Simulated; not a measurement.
Records of electronic-structure calculations.

```json
{"subject": "Effective band structure of Al3Ru2", "lattice_ang": [[-1.5389, 1.5389, 7.1431], [1.5389, -1.5389, 7.1431], [1.5389, 1.5389, -7.1431]], "atoms": [["Ru", 0.3941, 0.3941, 0.0], ["Ru", 0.6059, 0.6059, 0.0], ["Al", 0.1938, 0.1938, 0.0], ["Al", 0.8062, 0.8062, 0.0], ["Al", 0.0, 0.0, 0.0]], "method": "DFT, LDA, plane-wave PAW, default files, scalar-relativistic", "program": "unnamed code", "settings": "cutoff 420 eV, 16×16×16 k-mesh, Fermi-Dirac occupations, smearing width 0.05 eV, photon energies (21.2, 40.8, 1486.7, 5414.7, 9251.7) eV, gaussian fwhm 0.3 eV, lorentzian fwhm at zero 0.2 eV, sample temperature 77 K, light linear, emission gaussian fwhm 0.2 eV, DOS k mesh 22×22×22, DOS method tetrahedron, spectral half width 0.08 eV, supercell matrix ([3, 2, 0], [2, 3, 0], [-2, -2, 1]), paw, PAW set soft 2", "cost": "1 run, 21 s in all on 4 threads of Arm Neoverse V2, shared host (the runs of this entry)", "results": {"least_gap_of_the_main_run_on_its_meshes_and_path": "under 0.05 eV or none", "weight_of_the_stored_levels_near_the_edges_6_ev_each_way_at_most_held_by_levels_of_under_half_a_state": "83 %, in 11.9 levels a point", "strongest_listed_peak_within_13_ev_of_the_zero_at_1486p7_ev": "1.6 eV binding, mostly Ru 4d", "strongest_listed_peak_within_13_ev_of_the_zero_at_21p2_ev": "1.6 eV binding, mostly Ru 4d", "ru_4d_centre_of_the_filled_part": "-2.37 eV (7.7 states an atom)"}}
```

[Logs are printed without paths, hosts, clocks, repeated set-up lines and the standing remarks that a program may print on its own settings, such as how far it seeks lower states.]

[Hosts, paths, dates, database ids (printed as entryN), source tags and the programs' standing remarks are cut or masked in the printed files.]

[Maps of the electrostatic potential energy from the program leave out the sawtooth potential of an applied field or a dipole correction, so their vacuum need not be flat; work functions include it.]
